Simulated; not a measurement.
**Preparing SbIrS (Pca2_1) as a host crystal**

Before any defect goes in: SbIrS (Pca2_1) at rest, and how it screens a charge.

Method: plane-wave PAW DFT, PBEsol; relaxation of the host's cell and atoms; PAW set soft_1, in the first sound run; inputs show where later runs differ.

Report form: the programs' logs are mostly left out.

In doubt: the program warns that the response may not be converged on this k-mesh (step 3), which bears on dielectric and field responses.

## Step 1: Starting point

It takes space group Pca2_1 (No. 29, orthorhombic). Conventional cell: a = 6.081 Å, b = 6.067 Å, c = 6.084 Å, α = 90.00°, β = 90.00°, γ = 90.00°. Sb has 1 S at 2.50 Å and 3 Ir at 2.59 to 2.61 Å nearest. Ir has 3 S at 2.44 to 2.49 Å and 3 Sb at 2.59 to 2.61 Å nearest. S has 3 Ir at 2.44 to 2.49 Å and 1 Sb at 2.50 Å nearest. Farther neighbours and most contacts between anions are not listed.

## Step 2: Host cell relaxation

Cell and atoms are relaxed together, until forces and stress fall under their thresholds.

cell/input.yaml reads:

```yaml
crystal:
  lattice:
    - [6.0812623, 0.0, 0.0]
    - [0.0, 6.0671301, 0.0]
    - [0.0, 0.0, 6.0835889]
  atoms:
    - { symbol: Sb, position: [0.38009404, 0.63434003, 0.38259024] }
    - { symbol: Sb, position: [0.61990596, 0.36565997, 0.88259024] }
    - { symbol: Sb, position: [0.11990596, 0.63434003, 0.88259024] }
    - { symbol: Sb, position: [0.88009404, 0.36565997, 0.38259024] }
    - { symbol: Ir, position: [0.50977324, 0.76512766, 0.99947275] }
    - { symbol: Ir, position: [0.49022676, 0.23487234, 0.49947275] }
    - { symbol: Ir, position: [0.99022676, 0.76512766, 0.49947275] }
    - { symbol: Ir, position: [0.00977324, 0.23487234, 0.99947275] }
    - { symbol: S, position: [0.117509, 0.12676873, 0.620137] }
    - { symbol: S, position: [0.882491, 0.87323127, 0.120137] }
    - { symbol: S, position: [0.382491, 0.12676873, 0.120137] }
    - { symbol: S, position: [0.617509, 0.87323127, 0.620137] }
basis:
  ecutwfc: 420
  xc_grid: 2
hamiltonian:
  xc: pbesol
  pseudopotentials: { kind: paw, paw: { folder: soft_1 }, xc_functional: pbe }
kpoints:
  mp_grid: { grid: [5, 5, 5] }
scf:
  occupations: { method: fixed }
  max_iter: 100
relax:
  f_tol: 0.005
  max_steps: 60
  cell: {}
output:
  forces: true
  stress: true
checkpoint:
  write: "../cell.run"
  compress: false
  write_wavefunctions: false
  write_every: 100000
```

Launch:

```bash
$ dft run input.yaml --threads 4 --pin off --max-ram 15073MiB --backend cpu --events-out ev --progress --plain --runs-dir out
```

It took 66 s on 4 threads of Arm Neoverse V2, shared host; peak memory 0.9 GiB.

Relaxation path:

| step | energy less that of the first step (eV) | largest force component (eV/Å) | pressure (GPa) | volume (Å³) |
| --- | --- | --- | --- | --- |
| 1 | 0.0000 | 0.3146 | -3.36 | 224.46 |
| 2 | -0.0385 | 0.2781 | 3.12 | 215.39 |
| 3 | -0.0832 | 0.2283 | 0.24 | 218.84 |
| 4 | -0.0916 | 0.0276 | -0.04 | 218.94 |
| 5 | -0.0921 | 0.0060 | 0.01 | 218.91 |
| 6 | -0.0922 | 0.0019 | 0.00 | 218.93 |
| 7* | -0.0907 | 0.0019 | 0.00 | 218.93 |

Relaxation steps marked * repeat the geometry before them on a plane-wave basis chosen anew for their cell, so energy and pressure can jump there.

Forces are held to the 4 operations that the run works with; a distortion that breaks them can't arise in this run.

| conventional cell, symmetrised | before | after | change |
| --- | --- | --- | --- |
| a (Å) | 6.081 | 6.031 | -0.8 % |
| b (Å) | 6.067 | 6.021 | -0.8 % |
| c (Å) | 6.084 | 6.029 | -0.9 % |
| volume (Å³/atom) | 18.70 | 18.24 | -2.5 % |

The atoms that moved most (Å, as changes of fractional coordinates times the final cell):

| atom | dx | dy | dz | length |
| --- | --- | --- | --- | --- |
| Ir5 | 0.020 | 0.025 | -0.005 | 0.032 |
| Ir6 | -0.020 | -0.025 | -0.005 | 0.032 |
| Ir8 | 0.020 | -0.025 | -0.005 | 0.032 |
| Ir7 | -0.020 | 0.025 | -0.005 | 0.032 |
| S9 | 0.005 | -0.008 | 0.009 | 0.013 |
| S12 | 0.005 | 0.008 | 0.009 | 0.013 |
| S11 | -0.005 | -0.008 | 0.009 | 0.013 |
| S10 | -0.005 | 0.008 | 0.009 | 0.013 |

This step gave:

```yaml
pressure: 0.001521 GPa
```

The relaxation ends with a largest force component of 0.0019 eV/Å and a pressure of 0.00 GPa.

## Step 3: Dielectric tensors of the host

The response to a uniform electric field gives the electronic dielectric tensor.

This step: plane-wave PAW DFPT, PBEsol; dielectric tensors, Born charges and zone-centre modes of the host; PAW set soft_1.

eps/input.yaml reads:

```yaml
crystal:
  lattice:
    - [6.0309199179, 0.0, 0.0]
    - [0.0, 6.0211093285, 0.0]
    - [0.0, 0.0, 6.0289069647]
  atoms:
    - { symbol: Sb, position: [0.3787085949, 0.6337484379, 0.381877395] }
    - { symbol: Sb, position: [0.6212914051, 0.3662515621, 0.881877395] }
    - { symbol: Sb, position: [0.1212914051, 0.6337484379, 0.881877395] }
    - { symbol: Sb, position: [0.8787085949, 0.3662515621, 0.381877395] }
    - { symbol: Ir, position: [0.5130748676, 0.7692583525, 0.998683438] }
    - { symbol: Ir, position: [0.4869251324, 0.2307416475, 0.498683438] }
    - { symbol: Ir, position: [0.9869251324, 0.7692583525, 0.498683438] }
    - { symbol: Ir, position: [0.0130748676, 0.2307416475, 0.998683438] }
    - { symbol: S, position: [0.118306771, 0.1254389864, 0.621639157] }
    - { symbol: S, position: [0.881693229, 0.8745610136, 0.121639157] }
    - { symbol: S, position: [0.381693229, 0.1254389864, 0.121639157] }
    - { symbol: S, position: [0.618306771, 0.8745610136, 0.621639157] }
basis:
  ecutwfc: 420
hamiltonian:
  xc: pbesol
  pseudopotentials: { kind: paw, paw: { folder: soft_1 }, xc_functional: pbe }
kpoints:
  mp_grid: { grid: [4, 4, 4] }
scf:
  occupations: { method: fixed }
  max_iter: 100
phonons:
  method: dfpt
  dielectric: true
  rigid_motions: translations
```

The job ended after 9.1 min (4 threads; peak memory 7.5 GiB).

Electronic dielectric tensor:

```
16.41  0.00  0.00
 0.00 16.53  0.00
 0.00  0.00 16.44
```

Static dielectric tensor:

```
21.66  0.00  0.00
 0.00 21.17  0.00
 0.00  0.00 21.68
```

The principal values of the electronic dielectric tensor are 16.41, 16.44 and 16.53. The principal values of the static dielectric tensor are 21.17, 21.66 and 21.68.

## Step 4: Primitive cell on a dense mesh

A dense mesh gives the host's converged energy, against which the supercell's sampling is tested.

This step: plane-wave PAW DFT, PBEsol; single point of the host's primitive cell on a dense mesh; PAW set soft_1.

dense/input.yaml, as its differences from eps/input.yaml of step 3:

```diff
@@ -20,2 +20,3 @@
   ecutwfc: 420
+  xc_grid: 2
 hamiltonian:
@@ -24,9 +25,5 @@
 kpoints:
-  mp_grid: { grid: [4, 4, 4] }
+  mp_grid: { grid: [5, 5, 5] }
 scf:
-  occupations: { method: fixed }
-  max_iter: 100
-phonons:
-  method: dfpt
-  dielectric: true
-  rigid_motions: translations
+  occupations: { method: fermi_dirac, width: 0.01 }
+  max_iter: 80
```

Elapsed: 9.9 s, on 4 threads; peak memory 0.85 GiB.

## Step 5: Self-consistent run

This step: plane-wave PAW DFT, PBEsol; single point of the defect-free supercell, a test of its k-points; PAW set soft_1.

System of this step: SbIrS (Pca2_1). The structure is orthorhombic, space group Pca2_1 (No. 29). Conventional cell: a = 6.031 Å, b = 6.021 Å, c = 6.029 Å, α = 90.00°, β = 90.00°, γ = 90.00°. Nearest to Sb lie 1 S at 2.51 Å and 3 Ir at 2.58 to 2.61 Å. Nearest to Ir lie 3 S at 2.40 to 2.44 Å and 3 Sb at 2.58 to 2.61 Å. Nearest to S lie 3 Ir at 2.40 to 2.44 Å and 1 Sb at 2.51 Å. Farther neighbours and most contacts between anions are not listed.

pristine.sampling/input.yaml reads:

```yaml
crystal:
  lattice:
    - [0.0, 6.0211093285, 6.0289069647]
    - [6.0309199179, 0.0, 6.0289069647]
    - [6.0309199179, 6.0211093285, 0.0]
  atoms:
    - { symbol: Sb, position: [0.318458619, 0.063418776, 0.3152898189] }
    - { symbol: Sb, position: [0.818458619, 0.563418776, 0.8152898189] }
    - { symbol: Sb, position: [0.313418776, 0.568458619, 0.0528327861] }
    - { symbol: Sb, position: [0.813418776, 0.068458619, 0.5528327861] }
    - { symbol: Sb, position: [0.1971672139, 0.6847101811, 0.436581224] }
    - { symbol: Sb, position: [0.6971672139, 0.1847101811, 0.936581224] }
    - { symbol: Sb, position: [0.4347101811, 0.9471672139, 0.931541381] }
    - { symbol: Sb, position: [0.9347101811, 0.4471672139, 0.431541381] }
    - { symbol: Ir, position: [0.1274334614, 0.8712499766, 0.6418248911] }
    - { symbol: Ir, position: [0.6274334614, 0.3712499766, 0.1418248911] }
    - { symbol: Ir, position: [0.1212499766, 0.3774334614, 0.1094916709] }
    - { symbol: Ir, position: [0.6212499766, 0.8774334614, 0.6094916709] }
    - { symbol: Ir, position: [0.1405083291, 0.3581751089, 0.6287500234] }
    - { symbol: Ir, position: [0.6405083291, 0.8581751089, 0.1287500234] }
    - { symbol: Ir, position: [0.1081751089, 0.8905083291, 0.1225665386] }
    - { symbol: Ir, position: [0.6081751089, 0.3905083291, 0.6225665386] }
    - { symbol: S, position: [0.3143856862, 0.3072534709, 0.8110533002] }
    - { symbol: S, position: [0.8143856862, 0.8072534709, 0.3110533002] }
    - { symbol: S, position: [0.0572534709, 0.0643856862, 0.8173075428] }
    - { symbol: S, position: [0.5572534709, 0.5643856862, 0.3173075428] }
    - { symbol: S, position: [0.4326924572, 0.6889466998, 0.6927465291] }
    - { symbol: S, position: [0.9326924572, 0.1889466998, 0.1927465291] }
    - { symbol: S, position: [0.4389466998, 0.1826924572, 0.4356143138] }
    - { symbol: S, position: [0.9389466998, 0.6826924572, 0.9356143138] }
basis:
  ecutwfc: 420
  xc_grid: 2
hamiltonian:
  xc: pbesol
  pseudopotentials: { kind: paw, paw: { folder: soft_1 }, xc_functional: pbe }
kpoints:
  mp_grid: { grid: [1, 1, 1], shift: [0.25, 0.25, 0.25] }
scf:
  occupations: { method: fermi_dirac, width: 0.01 }
  max_iter: 80
```

Run time: 2.8 s. Hardware: 4 threads; peak memory 0.75 GiB; 10 s of CPU time.

This step gave:

* energy over dense mesh: -0.05317 eV/atom

## Step 6: Defect free supercell relaxed from its symmetric sites

This cell, the one that will hold the defects, is built from the relaxed host. Its coarser k-points can move the atoms a little, so it is relaxed from the symmetric sites, as the reference for the test of stability.

This step: plane-wave PAW DFT, PBEsol; relaxation of the defect-free supercell from its symmetric sites; PAW set soft_1.

pristine.symmetric/input.yaml, as its differences from pristine.sampling/input.yaml of step 5:

```diff
@@ -41 +41,12 @@
   max_iter: 80
+output:
+  forces: true
+relax:
+  f_tol: 0.01
+  max_steps: 60
+  escape_saddle: false
+checkpoint:
+  write: "../pristine.symmetric.run"
+  compress: false
+  write_wavefunctions: false
+  write_every: 100000
```

Run time: 15 s. Hardware: 4 threads; peak memory 0.79 GiB.

Step by step:

| step | energy less that of the first step (eV) | largest force component (eV/Å) |
| --- | --- | --- |
| 1 | 0.0000 | 0.4403 |
| 2 | 0.1628 | 0.7507 |
| 3 | -0.0838 | 0.1267 |
| 4 | -0.0893 | 0.0634 |
| 5 | -0.0903 | 0.0096 |
| 6 | -0.0903 | 0.0096 |

Relaxation step 2 was tried and not accepted.

Forces are held to the 2 operations that the run works with; a distortion that breaks them can't arise in this run.

The atoms that moved most (Å):

| atom | dx | dy | dz | length |
| --- | --- | --- | --- | --- |
| S23 | -0.034 | -0.022 | -0.030 | 0.050 |
| S24 | -0.034 | -0.022 | -0.030 | 0.050 |
| S22 | 0.029 | 0.028 | 0.000 | 0.041 |
| S21 | 0.029 | 0.028 | 0.000 | 0.041 |
| Sb7 | 0.019 | 0.001 | 0.013 | 0.023 |
| Sb8 | 0.019 | 0.001 | 0.013 | 0.023 |
| S20 | -0.001 | -0.011 | -0.018 | 0.021 |
| S19 | -0.001 | -0.011 | -0.018 | 0.021 |

The relaxed structure:

```xyz
24
Lattice="0.0000 6.0211 6.0289 6.0309 0.0000 6.0289 6.0309 6.0211 0.0000" Properties=species:S:1:pos:R:3 pbc="T T T"
Sb    2.2786    3.8121    2.3044
Sb    8.3095    9.8332    8.3333
Sb    3.7513    2.2079    5.3159
Sb    3.7513    8.2290    5.3159
Sb    6.7650    3.8220    5.3311
Sb    6.7650    9.8431    5.3311
Sb   11.3491    8.2274    8.3445
Sb    5.3181    8.2274    8.3445
Ir    9.1139    4.6396    6.0098
Ir    3.0830    4.6396    6.0098
Ir    2.9469    1.3839    3.0220
Ir    8.9779    7.4050    9.0509
Ir    5.9434    4.6287    3.0207
Ir    5.9434    4.6287    9.0496
Ir    6.1183    1.3931    6.0215
Ir    6.1183    7.4142    6.0215
S     6.7307    6.7730    3.7470
S     6.7307    6.7730    9.7759
S     5.3163    5.2545    0.7156
S     5.3163    5.2545    6.7445
S     8.3621    6.8044    6.7626
S     2.3312    6.8044    6.7626
S     3.6954    5.2435    3.7183
S     9.7263   11.2646    9.7472
```

The relaxation ends 3.8 meV an atom lower, with a largest force component of 0.0096 eV/Å.

## Step 7: Defect free supercell relaxed from displaced atoms

This step: plane-wave PAW DFT, PBEsol; relaxation of the defect-free supercell from random displacements, a test of the host's stability; PAW set soft_1.

pristine.rattled/input.yaml, as its differences from pristine.symmetric/input.yaml of step 6:

```diff
@@ -45,6 +45,6 @@
   f_tol: 0.01
-  max_steps: 60
-  escape_saddle: false
+  max_steps: 120
+  random_displacement: { amplitude: 0.08, seed: 6261 }
 checkpoint:
-  write: "../pristine.symmetric.run"
+  write: "../pristine.rattled.run"
   compress: false
```

The job ended after 15 s (4 threads; peak memory 0.79 GiB).

The steps of the relaxation:

| step | energy less that of the first step (eV) | largest force component (eV/Å) |
| --- | --- | --- |
| 1 | 0.0000 | 1.8240 |
| 2 | -0.7462 | 1.7510 |
| 3 | -1.1611 | 0.2412 |
| 4 | -1.1850 | 0.0661 |
| 5 | -1.1863 | 0.0175 |
| 6 | -1.1864 | 0.0047 |

The atoms that moved most (Å, from the sites as typed, ahead of the random displacement, the mean shift of all atoms taken out):

| atom | dx | dy | dz | length |
| --- | --- | --- | --- | --- |
| S24 | -0.034 | -0.022 | -0.030 | 0.050 |
| S23 | -0.034 | -0.022 | -0.030 | 0.050 |
| S21 | 0.030 | 0.028 | 0.000 | 0.041 |
| S22 | 0.029 | 0.028 | 0.000 | 0.040 |
| Sb7 | 0.019 | 0.001 | 0.013 | 0.023 |
| Sb8 | 0.019 | 0.001 | 0.013 | 0.023 |
| S20 | -0.001 | -0.011 | -0.018 | 0.021 |
| S19 | -0.001 | -0.011 | -0.018 | 0.021 |

The relaxed structure:

```
Sb Ir S
1.0
     0.00000    6.02111    6.02891
     6.03092    0.00000    6.02891
     6.03092    6.02111    0.00000
Sb Ir S
8 8 8
Direct
  0.31739 0.06303 0.31247
  0.81734 0.56303 0.81246
  0.31183 0.56806 0.05158
  0.81187 0.06806 0.55152
  0.19727 0.68516 0.43421
  0.69726 0.18513 0.93421
  0.43291 0.94927 0.93017
  0.93291 0.44925 0.43017
  0.12677 0.86825 0.64050
  0.62675 0.36822 0.14053
  0.11983 0.37959 0.10672
  0.61982 0.87958 0.60673
  0.14072 0.35851 0.62466
  0.64076 0.85851 0.12463
  0.10643 0.89046 0.12166
  0.60643 0.39046 0.62165
  0.31380 0.30585 0.80776
  0.81379 0.80584 0.30777
  0.05354 0.06328 0.81585
  0.55354 0.56327 0.31585
  0.43119 0.68865 0.69557
  0.93123 0.18864 0.19552
  0.43605 0.17882 0.43154
  0.93602 0.67881 0.93153
```

The relaxation ends 49 meV an atom lower than the displaced start, with a largest force component of 0.0047 eV/Å.

## Step 8: Summary of results

| Property | Result |
| --- | --- |
| primitive cell vectors, lengths | 6.031, 6.021, 6.029 Å |
| electronic dielectric constant | principal values (16.41, 16.44, 16.53) |
| static dielectric constant | principal values (21.17, 21.66, 21.68) |
| gap on the k-mesh of the response run (PBEsol) | 0.92 eV |
| supercell relaxed in its symmetry less the displaced and relaxed one | 0.000 eV |
| energy an atom at one point at (¼, ¼, ¼) less that on the dense mesh | -0.053 eV |

What this shows: Step 6: From the first step to the last the energy fell by 0.090 eV, and the largest move was 0.050 Å (S23 and 1 other atom alike). Step 7: The energy fell by 1.186 eV from the randomly displaced start; against the sites as typed, S24 ends farthest off, by 0.05 Å, once the mean shift is taken out. The displaced cell ends within 0.01 eV of the symmetric one relaxed in its symmetry; both have left the space group of the host as typed, so the structure that they share lies below it at these k-points. The k-mesh can miss the band edges, so this gap is an upper bound at this level. All at zero temperature.

[Logs are printed without paths, hosts, clocks, repeated set-up lines and the standing remarks that a program may print on its own settings, such as how far it seeks lower states.]

[Hosts, paths, dates, database ids (printed as entryN), source tags and the programs' standing remarks are cut or masked in the printed files.]

[Runs of the host that timed out are not shown.]

[For some hosts the program warned that the k-mesh of the response run may be too coarse for force constants and the static dielectric constant; such warnings are not always shown.]
